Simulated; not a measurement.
# Nb3CrS6: parallel and opposed starts

Does Nb3CrS6 prefer parallel or opposed moments?

Main program and level: unnamed code; PBEsol with U = 3.5 eV on Cr d; plane-wave spin-polarised DFT, collinear, default PAW files, self-consistent single point.

The experiments to compare with:

For CrNb3S6, sqrt3 x sqrt3 Cr-intercalated 2H-NbS2 (bulk crystal, 4.2 K), “Comparative Electronic Structures of the Chiral Helimagnets Cr1/3NbS2 and Cr1/3TaS2” (2023, arxiv:2305.08829) quotes earlier work: moment (saturation moment per Cr, earlier report) 2.9 μB [literature value from another sample, Cr content only approximately 1/3; other reports in …].

## Step 1: Set-up

Symmetry: P6_322, No. 182, hexagonal system. Conventional cell: a = 5.804 Å, b = 5.804 Å, c = 12.221 Å, α = 90.00°, β = 90.00°, γ = 120.00°. Nearest to Nb lie 6 S at 2.50 Å. Nearest to Nb lie 6 S at 2.48 to 2.51 Å. Nearest to Cr lie 6 S at 2.42 Å. Nearest to S lie 1 Cr at 2.42 Å and 3 Nb at 2.48 to 2.51 Å. Farther neighbours and most contacts between anions are not listed.

## Step 2: Order 1, typed as ferro ++

A self-consistent run from these starting moments shows which magnetic state they lead to.

All moments start parallel, the simplest order.

Contents of input.yaml:

```yaml
crystal:
  lattice:
    - [5.8043154762, 0.0, 0.0]
    - [-2.9021577381, 5.026684654, 0.0]
    - [0.0, 0.0, 12.22120952]
  atoms:
    - { symbol: Nb, position: [0.0, 0.0, 0.0] }
    - { symbol: Nb, position: [0.0, 0.0, 0.5] }
    - { symbol: Nb, position: [0.66666667, 0.33333333, 0.4964633] }
    - { symbol: Nb, position: [0.33333333, 0.66666667, 0.5035367] }
    - { symbol: Nb, position: [0.33333333, 0.66666667, 0.9964633] }
    - { symbol: Nb, position: [0.66666667, 0.33333333, 0.0035367] }
    - { symbol: Cr, position: [0.66666667, 0.33333333, 0.75], spin: 3.0 }
    - { symbol: Cr, position: [0.33333333, 0.66666667, 0.25], spin: 3.0 }
    - { symbol: S, position: [0.33481495, 0.00337182, 0.87072733] }
    - { symbol: S, position: [0.99662818, 0.33144313, 0.87072733] }
    - { symbol: S, position: [0.66855687, 0.66518505, 0.87072733] }
    - { symbol: S, position: [0.33144313, 0.99662818, 0.12927267] }
    - { symbol: S, position: [0.66518505, 0.66855687, 0.12927267] }
    - { symbol: S, position: [0.00337182, 0.33481495, 0.12927267] }
    - { symbol: S, position: [0.66518505, 0.99662818, 0.37072733] }
    - { symbol: S, position: [0.00337182, 0.66855687, 0.37072733] }
    - { symbol: S, position: [0.33144313, 0.33481495, 0.37072733] }
    - { symbol: S, position: [0.66855687, 0.00337182, 0.62927267] }
    - { symbol: S, position: [0.33481495, 0.33144313, 0.62927267] }
    - { symbol: S, position: [0.99662818, 0.66518505, 0.62927267] }
magnetization:
  spin_polarized: true
kpoints:
  mp_grid: { grid: [6, 6, 2] }
hamiltonian:
  xc: pbesol
  hubbard:
    sites: [{ species: Cr, l: d, u_eff: 3.5 }]
    projectors: ortho-atomic
scf:
  occupations: { method: fermi_dirac, width: 0.02 }
checkpoint:
  write: ground.run
  compress: false
  write_wavefunctions: false
  write_every: 100000
```

Run with:

```console
$ dft run input.yaml --threads 32 --pin off --max-ram 92160MiB --backend cuda --events-out ev --progress --plain --runs-dir out --max-vram 78GiB
```

Numbers of over 12 decimals in the logs are rounded to 6 here.

Output:

```text
Engine: dft, aarch64-unknown-linux-gnu
Pseudopotentials: kind: paw
Pseudopotential: Nb, paw, valence charge 13, recommended cutoff 420 eV (normal), Nb.paw
Pseudopotential: Cr, paw, valence charge 14, recommended cutoff 420 eV (normal), Cr.paw
Pseudopotential: S, paw, valence charge 6, recommended cutoff 420 eV (normal), S.paw
Functional definition: PBEsol
  exchange = pbesol_x
  correlation = pbesol_c
concurrent solve slots: 14 of 28 are kept, ahead of what memory takes: more than one for each k-point, shared evenly by the spin channels, would have no more bands in work at once but by rounding (a spin channel can take two rounds on 14, not one)
device memory: the entry about to start is reckoned to put 15.1 GiB on a device that reports 152.5 GiB free (of which the cap on the GPU budget leaves the run 78.0 GiB)
GPU FFT provider: cuFFT
GPU libraries: cuBLAS 13.8.1, cuFFT 12.4.0, cuSOLVER 12.3.2
GPU matrix products: emulated (plane waves: as basis.precision tells), large ones in fixed point in workspaces of 1.00 GiB
Crystal: 20 atoms, lattice volume = 356.572 Å³
Basis set: ecut = 420 eV, 6989 PW (Γ)
Bands: 112, of which v1, the nominal top of the filled ones, is band 89 counted from 1 (88 counted from 0)
Symmetry: 12 space group operations
Space group: P6322 (ITA 182), of the structure as read, at distance tolerance 7.1e-5 Å
Magnetic group: BNS 182.179 (UNI 1409), of the structure as read, at distance tolerance 7.1e-5 Å
k-points: 14 of 72
Non-local potential: Nb, projectors of the file, l = 0: 3, l = 1: 2, l = 2: 2, l = 3: 1
Non-local potential: Cr, projectors of the file, l = 0: 3, l = 1: 2, l = 2: 3, l = 3: 1
Non-local potential: S, projectors of the file, l = 0: 2, l = 1: 2, l = 2: 2
PAW form: soft (Blöchl's): semilocal exchange-correlation on the pseudo side does not see the compensation charge
PAW frozen core: Nb, regenerated for the run's functional, and the local potential with it (the file was generated under x = pbe(κ = 0.804, μ = 0.219515), c = pbe(β = 0.066725))
PAW frozen core: Cr, regenerated for the run's functional, and the local potential with it (the file was generated under x = pbe(κ = 0.804, μ = 0.219515), c = pbe(β = 0.066725))
PAW frozen core: S, regenerated for the run's functional, and the local potential with it (the file was generated under x = pbe(κ = 0.804, μ = 0.219515), c = pbe(β = 0.066725))
PAW one-centre angular grid: Nb, 590 points (default); XC on 64 Gauss nodes
PAW one-centre angular grid: Cr, 590 points (default); XC on 64 Gauss nodes
PAW one-centre angular grid: S, 110 points (default); XC on 64 Gauss nodes
Initial density: superposition of atomic densities (chi_scale 0.1, normalization cell, long waves kept (reshape's long-wave potential 0.07 eV rms))
Starting moments: Σ|m| = 6 μB on 2 of 20 sites
Initial wavefunctions: pseudopotential atomic-orbital guess
GPU buffer pool allocated for 144000 grid points (all kernels)
GPU transforms: local potential and band sums: pruned to the plane-wave sphere, on 40×40×81
Functional: x = pbesol(κ = 0.804, μ = 0.123457), c = pbesol(β = 0.046)
SCF iter   1: F=—  HF=-44312.580029 eV  |F-HF|=—  |Δ(HF+E_count)|=         —  Δρ=3.33e-2 (↑3.33e-2 ↓2.66e-2)  dr2=2.42e1  dr2_m=4.54e-1  M=6.033 μB ∫|m|=7.373 μB  β_m=1.00  ethr=3.10e-3  ⟨swp⟩=6.1  Hψ=11655  notcnv=0  defer=29
preconditioner: auto → Resta (q_TF=auto, 2.430 Å⁻¹)  ε∞=8.1  [insulator: Δε(μ)=0.109 eV  Ē_g=7.902 eV  σ=0.020 eV  W_gap=0.88  n_scr=92 (ndim 8)  ℏωp=21.0 eV  f_vac=0.001  D(μ)=1.43/eV (n_scr^D=2)  ε∞_Penn≈8.1]
spin=Collinear: Resta preconditioning applied to the charge; magnetization (m = ρ↑ − ρ↓) channel mixes plain (no charge-response kernel on spin).
SCF iter   2: F=—  HF=-44311.004976 eV  |F-HF|=—  |Δ(HF+E_count)|=    1.58e0  Δρ=2.23e-2 (↑2.23e-2 ↓1.81e-2)  dr2=7.18e0  dr2_m=4.42e-1  M=6.255 μB ∫|m|=8.549 μB  β_m=1.00  ethr=3.10e-3  ⟨swp⟩=2.4  Hψ=5751  notcnv=0  defer=379
preconditioner: auto → Kerker (q_TF=auto, 2.430 Å⁻¹)  [metal: Δε(μ)=0.046 eV  Ē_g=7.877 eV  σ=0.020 eV  W_gap=0.45  n_scr=92 (ndim 8)  ℏωp=21.0 eV  f_vac=0.001  D(μ)=5.16/eV (n_scr^D=24)]
spin=Collinear: Kerker preconditioning applied to the charge; magnetization (m = ρ↑ − ρ↓) channel mixes plain (no charge-response kernel on spin).
SCF iter   3: F=—  HF=-44309.790834 eV  |F-HF|=—  |Δ(HF+E_count)|=    1.21e0  Δρ=1.05e-2 (↑1.05e-2 ↓1.03e-2)  dr2=3.32e0  dr2_m=3.75e-3  M=6.241 μB ∫|m|=8.594 μB  β_m=0.30  ethr=3.10e-3  ⟨swp⟩=2.9  Hψ=4059  notcnv=0  defer=378
SCF iter   4: F=—  HF=-44309.150526 eV  |F-HF|=—  |Δ(HF+E_count)|=   6.40e-1  Δρ=3.81e-3 (↑3.81e-3 ↓3.49e-3)  dr2=2.44e-1  dr2_m=2.67e-3  M=6.218 μB ∫|m|=8.735 μB  β_m=1.00  ethr=1.86e-3  ⟨swp⟩=2.1  Hψ=4325  notcnv=0  defer=378
SCF iter   5: F=—  HF=-44309.208514 eV  |F-HF|=—  |Δ(HF+E_count)|=   5.80e-2  Δρ=1.58e-3 (↑1.58e-3 ↓1.54e-3)  dr2=8.35e-2  dr2_m=2.76e-4  M=6.201 μB ∫|m|=8.780 μB  β_m=1.00  ethr=1.37e-4  ⟨swp⟩=2.6  Hψ=4511  notcnv=0  defer=386
SCF iter   6: F=—  HF=-44309.248605 eV  |F-HF|=—  |Δ(HF+E_count)|=   4.01e-2  Δρ=1.20e-3 (↑1.20e-3 ↓1.08e-3)  dr2=2.47e-2  dr2_m=2.76e-4  M=6.178 μB ∫|m|=8.779 μB  β_m=0.30  ethr=4.69e-5  ⟨swp⟩=2.7  Hψ=3752  notcnv=0  defer=386
Mixer restart at iter 6: flushing history
spin-set hold released at iteration 6 (site moments contracting): the magnetisation degrees of freedom join the quasi-Newton model from the next iteration; the mixer history was flushed
SCF iter   7: F=—  HF=-44309.275855 eV  |F-HF|=—  |Δ(HF+E_count)|=   2.72e-2  Δρ=9.56e-4 (↑9.56e-4 ↓8.47e-4)  dr2=1.70e-2  dr2_m=1.90e-4  M=6.175 μB ∫|m|=8.775 μB  β_m=0.65  ethr=1.39e-5  ⟨swp⟩=1.6  Hψ=2927  notcnv=0  defer=386
SCF iter   8: F=—  HF=-44309.307895 eV  |F-HF|=—  |Δ(HF+E_count)|=   3.20e-2  Δρ=4.36e-4 (↑4.36e-4 ↓2.93e-4)  dr2=4.78e-3  dr2_m=1.20e-4  M=6.167 μB ∫|m|=8.742 μB  β_m=0.80  ethr=9.54e-6  ⟨swp⟩=2.4  Hψ=4235  notcnv=0  defer=386
SCF iter   9: F=—  HF=-44309.308611 eV  |F-HF|=—  |Δ(HF+E_count)|=   7.16e-4  Δρ=2.34e-4 (↑2.34e-4 ↓2.21e-4)  dr2=1.72e-3  dr2_m=9.64e-6  M=6.171 μB ∫|m|=8.732 μB  β_m=0.90  ethr=2.69e-6  ⟨swp⟩=2.0  Hψ=3818  notcnv=0  defer=386
SCF iter  10: F=—  HF=-44309.309016 eV  |F-HF|=—  |Δ(HF+E_count)|=   4.05e-4  Δρ=4.62e-4 (↑4.62e-4 ↓9.30e-5)  dr2=1.35e-3  dr2_m=1.44e-4  M=6.161 μB ∫|m|=8.711 μB  β_m=0.72  ethr=9.69e-7  ⟨swp⟩=2.0  Hψ=5160  notcnv=0  defer=386
SCF iter  11: F=—  HF=-44309.308970 eV  |F-HF|=—  |Δ(HF+E_count)|=   4.58e-5  Δρ=1.78e-4 (↑1.78e-4 ↓6.93e-5)  dr2=3.33e-4  dr2_m=1.29e-5  M=6.170 μB ∫|m|=8.714 μB  β_m=0.68  ethr=7.58e-7  ⟨swp⟩=2.0  Hψ=5158  notcnv=0  defer=386
SCF iter  12: F=—  HF=-44309.308955 eV  |F-HF|=—  |Δ(HF+E_count)|=   1.55e-5  Δρ=7.49e-5 (↑7.49e-5 ↓2.08e-5)  dr2=5.00e-5  dr2_m=3.50e-6  M=6.168 μB ∫|m|=8.713 μB  β_m=0.73  ethr=1.87e-7  ⟨swp⟩=1.9  Hψ=3030  notcnv=0  defer=386
SCF iter  13: F=—  HF=-44309.308953 eV  |F-HF|=—  |Δ(HF+E_count)|=   1.86e-6  Δρ=2.18e-5 (↑2.18e-5 ↓1.19e-5)  dr2=3.01e-6  dr2_m=7.18e-7  M=6.167 μB ∫|m|=8.712 μB  β_m=0.87  ethr=2.81e-8  ⟨swp⟩=2.0  Hψ=3977  notcnv=0  defer=386
SCF iter  14: F=—  HF=-44309.308954 eV  |F-HF|=—  |Δ(HF+E_count)|=   8.42e-7  Δρ=1.34e-5 (↑1.34e-5 ↓3.84e-6)  dr2=7.22e-7  dr2_m=2.12e-7  M=6.167 μB ∫|m|=8.714 μB  β_m=0.93  ethr=1.69e-9  ⟨swp⟩=2.0  Hψ=4035  notcnv=0  defer=386
SCF iter  15: F=—  HF=-44309.308954 eV  |F-HF|=—  |Δ(HF+E_count)|=   1.46e-7  Δρ=1.05e-5 (↑1.05e-5 ↓1.48e-6)  dr2=6.54e-7  dr2_m=7.07e-8  M=6.167 μB ∫|m|=8.714 μB  β_m=0.97  ethr=4.05e-10  ⟨swp⟩=2.1  Hψ=3964  notcnv=0  defer=386
SCF iter  16: F=-44309.308954 eV  HF=-44309.308954 eV  |F-HF|=2.69e-10  |Δ(HF+E_count)|=   5.17e-8  Δρ=4.17e-7 (↑4.17e-7 ↓2.66e-7)  dr2=1.82e-9  dr2_m=7.92e-11  M=6.167 μB ∫|m|=8.714 μB  ethr=5.62e-11  ⟨swp⟩=1.0  Hψ=6925  notcnv=0
SCF 1 converged in 16 iterations: F = -44309.308954 eV  dr2 = 1.82e-9
  greatest PAW one-centre occupation: 1.000 electrons in one spin orbital (limit 2), on the Cr atom at site 7 (counted from 0), in its partial waves of l = 0
SCF converged after 16 iterations
Magnetization: 6.1666 μB (92.0833 up, 85.9167 down)
Absolute magnetization: 8.7322 μB (∫|ρ↑−ρ↓|, with the PAW one-centre terms)
Spin contamination: 1.0492 ħ² per cell (⟨S²⟩ above its minimum at these occupations)
Per-site moments (μB) at R_I (Å): [(-0.025328, 1.030014), (-0.025328, 1.030014), (-0.075370, 1.024131), (-0.075370, 1.024131), (-0.075370, 1.024131), (-0.075370, 1.024131), (3.139535, 0.999071), (3.139535, 0.999071), (-0.032350, 0.999071), (-0.032350, 0.999071), (-0.032350, 0.999071), (-0.032350, 0.999071), (-0.032350, 0.999071), (-0.032350, 0.999071), (-0.032350, 0.999071), (-0.032350, 0.999071), (-0.032350, 0.999071), (-0.032350, 0.999071), (-0.032350, 0.999071), (-0.032350, 0.999071)]
Free energy (F): -44309.308954 eV
Harris-Foulkes:  -44309.308954 eV  (|F-HF|=2.69e-10)
Internal energy: -44309.302470 eV  (E = F + TS)
E sigma→0 (E₀):  -44309.305712 eV
Entropy (-TS):   -0.006484 eV (-0.324 meV/atom)
Fermi energy:    11.262641 eV
--- Per-component energies (eV) ---
  E_band       = -1230.201613
  E_kinetic    = 4336.327943
  E_local      = -11853.243524  (includes V_loc(G=0)·N_el)
  E_nonlocal   = 1233.253333
  E_hartree    = 4469.715238
  E_xc         = -2479.980179
  E_vxc        = -2682.078525  (∫ρ·V_xc dr)
  E_hubbard    = 3.704223  (on-site DFT+U / exact-exchange correction)
  E_vhub       = -9.418069  (the Hubbard potential's part of the band-sum identity)
  E_paw        = -27455.499255  (= ΣΔE_a)
  E_vpaw       = -1194.474979  (= ΣTr[D̂ρ^β])
  E_aug_tail   = 0.000803  (compensation charges beyond the density's cutoff)
  E_ewald      = -12565.776695
  E_core_change = 2.195644  (= ΣΔE_core)
  E_smearing   = -0.006484  (= −TS)
  E_closure    = 0.000000  (closes the sum)
  Σ components = -44309.308954   (vs F -44309.308954, Δ=0.00e0)
Occupation matrices written to <dir>
```

Run time: 2.8 s. Hardware: 1 × NVIDIA GB200 with 32 threads of Arm Neoverse V2, shared host; peak memory 1.2 GiB; 17 s of CPU time.

Reading the cycles: dr2 is the Hartree energy of the density residual (eV), the measure of convergence; HF is the Harris–Foulkes estimate of the energy, which meets the free energy F at convergence.

Site moment by atom:

| atom | site moment (μB) |
| --- | --- |
| Nb1 | -0.03 |
| Nb2 | -0.03 |
| Nb3 | -0.08 |
| Nb4 | -0.08 |
| Nb5 | -0.08 |
| Nb6 | -0.08 |
| Cr7 | 3.14 |
| Cr8 | 3.14 |
| S9 | -0.03 |
| S10 | -0.03 |
| S11 | -0.03 |
| S12 | -0.03 |
| S13 | -0.03 |
| S14 | -0.03 |
| S15 | -0.03 |
| S16 | -0.03 |
| S17 | -0.03 |
| S18 | -0.03 |
| S19 | -0.03 |
| S20 | -0.03 |

The run ends ferromagnetic, with moments up to 3.14 μB.

(Part 1 of 2 ends here.)

[Logs and program files are shortened in this print: banners, set-up blocks, solver, clock and traceback lines can be left out without a mark of their own.]

[Logs are printed without paths, hosts, clocks, repeated set-up lines and the standing remarks that a program may print on its own settings, such as how far it seeks lower states.]

[Hosts, paths, dates, database ids (printed as entryN), source tags and the programs' standing remarks are cut or masked in the printed files.]

[Where a cell is said to come from a database of computed structures, the database is the Materials Project.]
